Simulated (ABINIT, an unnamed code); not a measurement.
## LiCl (P6_3mc): G0W0 on several meshes in ABINIT

Wanted: mesh dependence and cost of G0W0 for LiCl (P6_3mc).

Method: LDA and many-body steps on it, plane waves, in ABINIT 10.8.3.

## Step 1: Set-up

Symmetry: P6_3mc, No. 186, hexagonal system. Conventional cell: a = 3.925 Å, b = 3.925 Å, c = 6.357 Å, α = 90.00°, β = 90.00°, γ = 120.00°. Nearest to Li lie 4 Cl at 2.40 Å. Nearest to Cl lie 4 Li at 2.40 Å. Farther neighbours and most contacts between anions are not listed.

The cell and positions are those that the Materials Project relaxed with its own functionals (PBE, PBE+U or r2SCAN), kept fixed. This is not the form that LiCl usually takes at ambient conditions.

## Step 2: Empty states on the mesh, 3×3×2 mesh, 222 bands

This step: ABINIT 10.8.3; DFT, LDA, plane waves, norm-conserving pseudopotentials.

The sums over transitions need many empty states on a uniform mesh; this step solves for them.

run.abi reads:

```
acell 3*1.0 Angstrom
rprim 
  3.924882208329 0.000000000018 0.000000000000
  -1.962441104180 3.399047699266 0.000000000000
  0.000000000000 0.000000000000 6.357161000000
ntypat 2
znucl 3 17
natom 4
typat 1 1 2 2
xred 
  0.666666666667 0.333333333333 0.876017000000
  0.333333333333 0.666666666667 0.376017000000
  0.666666666667 0.333333333333 0.498984000000
  0.333333333333 0.666666666667 0.998984000000
pp_dirpath "pseudos"
pseudos "Li.upf, Cl.upf"
ecut 33
ngkpt 3 3 2
nshiftk 1
shiftk 0 0 0
kptopt 1
chksymbreak 0
iscf -2
irdden 1
istwfk *1
nband 222
nbdbuf 20
tolwfr 1e-09
nstep 60
prtvol 0
indata_prefix "in"
outdata_prefix "out"
tmpdata_prefix "tmp"
```

The run is started by

```sh
$ OMP_NUM_THREADS=1 mpirun -n 4 abinit run.abi > log
```

Numbers of over 12 decimals in the logs are rounded to 6 here.

Output:

```text
.Version 10.8.3 of ABINIT. v10.8.2 released Aug 2026.

 Symmetries : space group P6_3 m c (#186); Bravais hP (primitive hexag.)
[... echo of the input left out ...]
== DATASET  1 ==================================================================
-   mpi_nproc: 4, omp_nthreads: 1 (-1 if OMP is not activated)

--- !DatasetInfo
iteration_state: {dtset: 1, }
dimensions: {natom: 4, nkpt: 6, mband: 222, nsppol: 1, nspinor: 1, nspden: 1, mpw: 5228, }
cutoff_energies: {ecut:  33.0, pawecutdg:  -1.0, }
[...]
3.44101    3.44101    3.45866    3.46131    3.51500    3.51815    3.51815    3.54670
   3.54670    3.57537    3.60798    3.60799    3.61495    3.63931    3.63933    3.64250
   3.64885    3.64907    3.65388    3.65493    3.67635    3.69790
 prteigrs : prtvol=0 or 1, do not print more k-points.

== END DATASET(S) ==============================================================
================================================================================

 -outvars: echo values of variables after computation  --------
            nband         222
             nkpt           6
          spgroup         186
 [... the other variables as echoed above ...]

 Calculation completed.
```

The job ended after 95 s (4 MPI ranks of Arm Neoverse V1, shared host; peak memory 0.48 GiB).

Numbers from this step:

```yaml
gap: 5.518 eV
k_of_the_valence_top: 0, 0, 0
k_of_the_conduction_bottom: 0, 0, 0
least_direct_gap: 5.518 eV
k_points_computed: 6
lowest_point_of_the_top_converged_band_above_the_valence_top: 94.7324 eV
```

On this mesh the gap is 5.518 eV.

The density comes from a self-consistent run that is not shown.

## Step 3: Screening, 3×3×2 mesh, 88 bands, screening to 114.3 eV

The RPA dielectric matrix is built and inverted for each q.

This step: RPA screening on LDA, plane waves, norm-conserving pseudopotentials.

run.abi: that of step 2 with these lines changed.

```diff
@@ -22,10 +22,11 @@
 chksymbreak 0
-iscf -2
-irdden 1
 istwfk *1
-nband 222
-nbdbuf 20
-tolwfr 1e-09
-nstep 60
-prtvol 0
+occopt 1
+irdwfk 1
+optdriver 3
+nband 88
+ecuteps 4.2
+inclvkb 2
+awtr 1
+symchi 1
 indata_prefix "in"
```

Output:

```text
.Version 10.8.3 of ABINIT. v10.8.2 released Aug 2026.

 Symmetries : space group P6_3 m c (#186); Bravais hP (primitive hexag.)
[... echo of the input left out ...]
== DATASET  1 ==================================================================
-   mpi_nproc: 4, omp_nthreads: 1 (-1 if OMP is not activated)

--- !DatasetInfo
iteration_state: {dtset: 1, }
dimensions: {natom: 4, nkpt: 6, mband: 88, nsppol: 1, nspinor: 1, nspden: 1, mpw: 5228, }
cutoff_energies: {ecut:  33.0, pawecutdg:  -1.0, }
electrons: {nelect:   2.00000000E+01, charge:   0.00000000E+00, occopt:   1.00000000E+00, tsmear:   1.00000000E-02, }

 SCREENING: Calculation of the susceptibility and dielectric matrices

 Based on a program developped by R.W. Godby, V. Olevano, G. Onida, and L. Reining.
 Incorporated in ABINIT by V. Olevano, G.-M. Rignanese, and M. Torrent.
.Using double precision arithmetic ; gwpc =  8

[... cell and pseudopotentials left out ...]
--------------------------------------------------------------------------------

 ==== K-mesh for the wavefunctions ====
 Number of points in the irreducible wedge :     6
[... list of points left out ...]
 Together with 12 symmetry operations and time-reversal symmetry
 yields    18 points in the full Brillouin Zone.

 ==== Q-mesh for the screening function ====
 Number of points in the irreducible wedge :     6
[... list of points left out ...]
 Together with 12 symmetry operations and time-reversal symmetry
 yields    18 points in the full Brillouin Zone.

 setmesh: FFT mesh size selected  =    30x   30x   48
          total number of points  =        43200

 vcoul_init : cutoff-mode = AUXILIARY_FUNCTION
 q-points for optical limit:   1
     1)      0.000010    0.000020    0.000030

- screening: taking advantage of time-reversal symmetry
- Maximum band index for partially occupied states nbvw = 10
- Remaining bands to be divided among processors   nbcw = 78
- Number of bands treated by each node ~19

 Number of electrons calculated from density =   20.0000; Expected =   20.0000
 average of density, n =  0.034945
 r_s =    1.8975
 omega_plasma =   18.0322 [eV]

 calculating chi0 at frequencies [eV] :
  1    0.000000E+00    0.000000E+00
  2    0.000000E+00    1.803220E+01

--------------------------------------------------------------------------------
  q-point number  1        q = ( 0.000000, 0.000000, 0.000000) [r.l.u.]
--------------------------------------------------------------------------------
[... chi0 elements left out ...]
 For q-point:  0.000010 0.000020 0.000030
  dielectric constant =   2.4419
  dielectric constant without local fields =   2.8921

  Average fulfillment of the sum rule on Im[epsilon] for q-point    1 :     64.54  [%]
[... wings left out ...]
  q-point number  2        q = ( 0.333333, 0.000000, 0.000000) [r.l.u.]
--------------------------------------------------------------------------------
[... chi0 elements left out ...]
  Average fulfillment of the sum rule on Im[epsilon] for q-point    2 :     69.16  [%]

 [... 4 further q-points ...]
```

Elapsed: 12 s, on 4 MPI ranks; peak memory 0.96 GiB; 48 s of CPU time.

Numbers from this step:

```yaml
eps_infinity_with_local_fields_on_this_mesh_along_the_program_s_q_direction: 2.442
the_same_without_local_fields: 2.892
plasma_frequency: 18.03 eV
plane_waves_in_the_screening_matrix: 245
```

Local fields lower ε∞ by 16 %. On a Γ-centred mesh this coarse the value itself is usually too large, while a short band sum pulls it down.

## Step 4: 3×3×2

The self-energy is evaluated for the states that the input lists, and the levels follow from it, in one-shot runs by the linearised quasiparticle equation.

This step: G0W0 on LDA, plane waves, norm-conserving pseudopotentials.

run.abi: that of step 3 with these lines changed.

```diff
@@ -25,8 +25,15 @@
 irdwfk 1
-optdriver 3
+optdriver 4
 nband 88
+gwcalctyp 0
+ecutsigx 33
+symsigma 1
+nkptgw 1
+kptgw 
+  0.0000000000 0.0000000000 0.0000000000
+bdgw 
+  8 12
 ecuteps 4.2
-inclvkb 2
-awtr 1
-symchi 1
+irdscr 1
+ppmodel 1
 indata_prefix "in"
```

Output:

```text
.Version 10.8.3 of ABINIT. v10.8.2 released Aug 2026.

 Symmetries : space group P6_3 m c (#186); Bravais hP (primitive hexag.)
[... echo of the input left out ...]
== DATASET  1 ==================================================================
-   mpi_nproc: 4, omp_nthreads: 1 (-1 if OMP is not activated)

--- !DatasetInfo
iteration_state: {dtset: 1, }
dimensions: {natom: 4, nkpt: 6, mband: 88, nsppol: 1, nspinor: 1, nspden: 1, mpw: 5228, }
cutoff_energies: {ecut:  33.0, pawecutdg:  -1.0, }
electrons: {nelect:   2.00000000E+01, charge:   0.00000000E+00, occopt:   1.00000000E+00, tsmear:   1.00000000E-02, }

 SIGMA: Calculation of the GW corrections

 Based on a program developped by R.W. Godby, V. Olevano, G. Onida, and L. Reining.
 Incorporated in ABINIT by V. Olevano, G.-M. Rignanese, and M. Torrent.
.Using double precision arithmetic ; gwpc =  8

[... cell and pseudopotentials left out ...]
--------------------------------------------------------------------------------

 ==== K-mesh for the wavefunctions ====
 Number of points in the irreducible wedge :     6
[... list of points left out ...]
 Together with 12 symmetry operations and time-reversal symmetry
 yields    18 points in the full Brillouin Zone.

 ==== Q-mesh for screening function ====
 Number of points in the irreducible wedge :     6
[... list of points left out ...]
 Together with 12 symmetry operations and time-reversal symmetry
 yields    18 points in the full Brillouin Zone.

 vcoul_init : cutoff-mode = AUXILIARY_FUNCTION
 q-points for optical limit:   1
     1)      0.000010    0.000020    0.000030
 setmesh: FFT mesh size selected  =    36x   36x   64
          total number of points  =        82944

 Number of electrons calculated from density =   20.0000; Expected =   20.0000
 average of density, n =  0.034945
 r_s =    1.8975
 omega_plasma =   18.0322 [eV]

 === KS Band Gaps ===
  >>>> For spin  1
   Minimum direct gap =   5.5178 [eV], located at k-point      :   0.0000  0.0000  0.0000
   Fundamental gap    =   5.5178 [eV], Top of valence bands at :   0.0000  0.0000  0.0000
                                       Bottom of conduction at :   0.0000  0.0000  0.0000
 SIGMA fundamental parameters:
 PLASMON POLE MODEL  1
 number of plane-waves for SigmaX                 5203
 number of plane-waves for SigmaC and W            245
 number of plane-waves for wavefunctions          5203
 number of bands                                    88
 number of independent spin polarizations            1
 number of spinorial components                      1
 number of k-points in IBZ                           6
 number of q-points in IBZ                           6
 number of symmetry operations                      12
 number of k-points in BZ                           18
 number of q-points in BZ                           18
 number of frequencies for dSigma/dE                 9
 frequency step for dSigma/dE [eV]                0.25
 number of omega for Sigma on real axis              0
 max omega for Sigma on real axis  [eV]           0.00
 zcut for avoiding poles [eV]                     0.10

 EPSILON^-1 parameters (SCR file):
 dimension of the eps^-1 matrix on file            245
 dimension of the eps^-1 matrix used               245
 number of plane-waves for wavefunctions          5203
 number of bands                                    88
 number of q-points in IBZ                           6
 number of frequencies                               2
 number of real frequencies                          1
 number of imag frequencies                          1

 matrix elements of self-energy operator (all in [eV])

 Perturbative Calculation

--- !SelfEnergy_ee
iteration_state: {dtset: 1, }
kpoint     : [   0.000,    0.000,    0.000, ]
spin       : 1
KS_gap     :    5.518
QP_gap     :    8.517
Delta_QP_KS:    3.000
data: !SigmaeeData |
     Band     E0 <VxcDFT>   SigX SigC(E0)      Z dSigC/dE  Sig(E)    E-E0       E
        8  -1.808 -14.293 -18.667   2.244   0.808  -0.237 -16.014  -1.721  -3.530
        9  -1.808 -14.293 -18.667   2.244   0.808  -0.237 -16.014  -1.721  -3.530
       10  -1.790 -14.304 -18.616   2.224   0.808  -0.237 -15.992  -1.687  -3.477
       11   3.728  -7.876  -3.504  -2.845   0.859  -0.164  -6.564   1.312   5.040
       12   6.014  -8.461  -3.676  -2.927   0.856  -0.168  -6.871   1.591   7.605

== END DATASET(S) ==============================================================
================================================================================

 -outvars: echo values of variables after computation  --------
           etotal      0.0000000000E+00
            nband          88
             nkpt           6
          spgroup         186
 [... the other variables as echoed above ...]

 Calculation completed.
```

Wall time 4.3 s (4 MPI ranks); peak memory 0.68 GiB; 17 s of CPU time.

This step gave:

- G0W0 gap on the points computed: 8.517 eV
- starting gap on the mesh: 5.518 eV
- k of the valence top: 0, 0, 0
- k of the conduction bottom: 0, 0, 0
- Z at the valence top: 0.808
- Z at the conduction bottom: 0.859
- least direct G0W0 gap on the computed points: 8.517 eV

The gap on the mesh goes from 5.52 eV to 8.52 eV, a correction of +3.00 eV.

## Step 5: Empty states on the mesh, 6×6×4 mesh, 96 bands

This step: DFT, LDA, plane waves, norm-conserving pseudopotentials.

run.abi: that of step 4 with these lines changed.

```diff
@@ -17,3 +17,3 @@
 ecut 33
-ngkpt 3 3 2
+ngkpt 6 6 4
 nshiftk 1
@@ -22,18 +22,10 @@
 chksymbreak 0
+iscf -2
+irdden 1
 istwfk *1
-occopt 1
-irdwfk 1
-optdriver 4
-nband 88
-gwcalctyp 0
-ecutsigx 33
-symsigma 1
-nkptgw 1
-kptgw 
-  0.0000000000 0.0000000000 0.0000000000
-bdgw 
-  8 12
-ecuteps 4.2
-irdscr 1
-ppmodel 1
+nband 96
+nbdbuf 8
+tolwfr 1e-09
+nstep 60
+prtvol 0
 indata_prefix "in"
```

Output:

```text
.Version 10.8.3 of ABINIT. v10.8.2 released Aug 2026.

 Symmetries : space group P6_3 m c (#186); Bravais hP (primitive hexag.)
[... echo of the input left out ...]
== DATASET  1 ==================================================================
-   mpi_nproc: 4, omp_nthreads: 1 (-1 if OMP is not activated)

--- !DatasetInfo
iteration_state: {dtset: 1, }
dimensions: {natom: 4, nkpt: 21, mband: 96, nsppol: 1, nspinor: 1, nspden: 1, mpw: 5228, }
cutoff_energies: {ecut:  33.0, pawecutdg:  -1.0, }
[...]
1.68759    1.69562    1.75049    1.75049    1.75447    1.79117    1.80907    1.80907
   1.80930    1.82668    1.82668    1.82778    1.84495    1.84496    1.86166    1.87159
 prteigrs : prtvol=0 or 1, do not print more k-points.

== END DATASET(S) ==============================================================
================================================================================

 -outvars: echo values of variables after computation  --------
            nband          96
             nkpt          21
          spgroup         186
 [... the other variables as echoed above ...]

 Calculation completed.
```

Wall time 74 s (4 MPI ranks); peak memory 0.51 GiB; 4.9 min of CPU time.

This step gave:

* gap: 5.518 eV
* k of the valence top: 0, 0, 0
* k of the conduction bottom: 0, 0, 0
* least direct gap: 5.518 eV
* k points computed: 21
* lowest point of the top converged band, above the valence top: 50.2124 eV

On this mesh the gap is 5.518 eV.

(Continued in part 2 of 2.)

[Paths, hosts, dates, memory and timing lines, banners, echoed tables and standing remarks are left out of the program output.]

[Logs are printed without paths, hosts, clocks, repeated set-up lines and the standing remarks that a program may print on its own settings, such as how far it seeks lower states.]

[Runs of the session that timed out or met a known fault of the program may be left out.]

[Hosts, paths, dates, database ids (printed as entryN), source tags and the programs' standing remarks are cut or masked in the printed files.]

[G0W0 gaps are taken among the corrected bands and points alone; a level outside them can change the order at an edge.]

[Where the unnamed code stands beside ABINIT at settings called matched, ABINIT's density can come from a denser mesh and the files from another edition; pairs whose starting gaps differed by over 0.03 eV were left out, so agreement reads better than it is.]
